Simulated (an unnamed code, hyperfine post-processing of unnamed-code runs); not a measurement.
# LiFeSiO4: working out a paramagnetic 7Li shift

A spin-polarised calculation (DFT, PBEsol+U, plane-wave PAW, default files (PAW set soft_2), collinear spin, scalar-relativistic; the unnamed code) with all Fe moments parallel (S = 2.5 each) puts a spin density ρ↑ − ρ↓ of 0.007428 e/Å³, counted along the moments, at one Li nucleus (4 Fe through links of 104° (4)). Take g = 2, spin-only moments and Θ = 0 K (a pure Curie law); γ/2π of 7Li is 16.5483 MHz/T.

**Task.** Find the contact field, the hyperfine constant and the contact shift at 320 K and 270 K, supposing that the crystal is a paramagnet with these local moments at both.

1. A spin density ρ_s carries a moment density μB ρ_s, and the contact field is B_c = (2μ₀/3) μB ρ_s. For 1 e/Å³ that is 7.769 T, so B_c = 0.05771 T.

2. With H = A S·I summed over the ions, A = γB_c/(2πS) = 16.5483 × 0.05771 / 2.5 = 0.382 MHz.

3. In a field B0 the paramagnet reaches only a fraction of saturation, M/M_sat = g μB (S + 1) B0 / [3 k_B (T − Θ)]. At 320 K this is 4.8979e-03 per tesla, or 3.45 % at 7.05 T.

4. The shift is that fraction of B_c over B0, so B0 drops out: δ = 0.05771 × 4.8979e-03 × 10⁶ = 283 ppm at 320 K.

5. At 270 K it scales by (320 − Θ)/(270 − Θ) = 1.185, to 335 ppm.

6. The sign says that the spin at the nucleus is parallel to the Fe moments, as where half-filled orbitals delocalise onto the site. Over this level and the 2 others of the session's ladder with the same moment and an open gap (any hybrids aside), the field runs from 8.9e-4 to 0.0577 T. Spin flips in this cell gave a rough Θ of -51 K, not relied on, which would scale the first shift by 0.86. The flip reverses only 2 of the 4 nearest couplings; if all are alike and farther ones are small, Θ would be near -102 K, and at 320 K every shift would be 0.76 times the value at Θ = 0. Orbital and pseudocontact parts are not included.

Cost of the run (unnamed code, SCF and fields at the nuclei, PBEsol+U, spin-polarised, LiFeSiO4, 14 atoms, k-mesh 3×6×6, cutoff 420 eV): 56 s of wall time on 4 threads of Arm Neoverse V2, shared host.

[Hosts, paths, dates, database ids (printed as entryN), source tags and the programs' standing remarks are cut or masked in the printed files.]
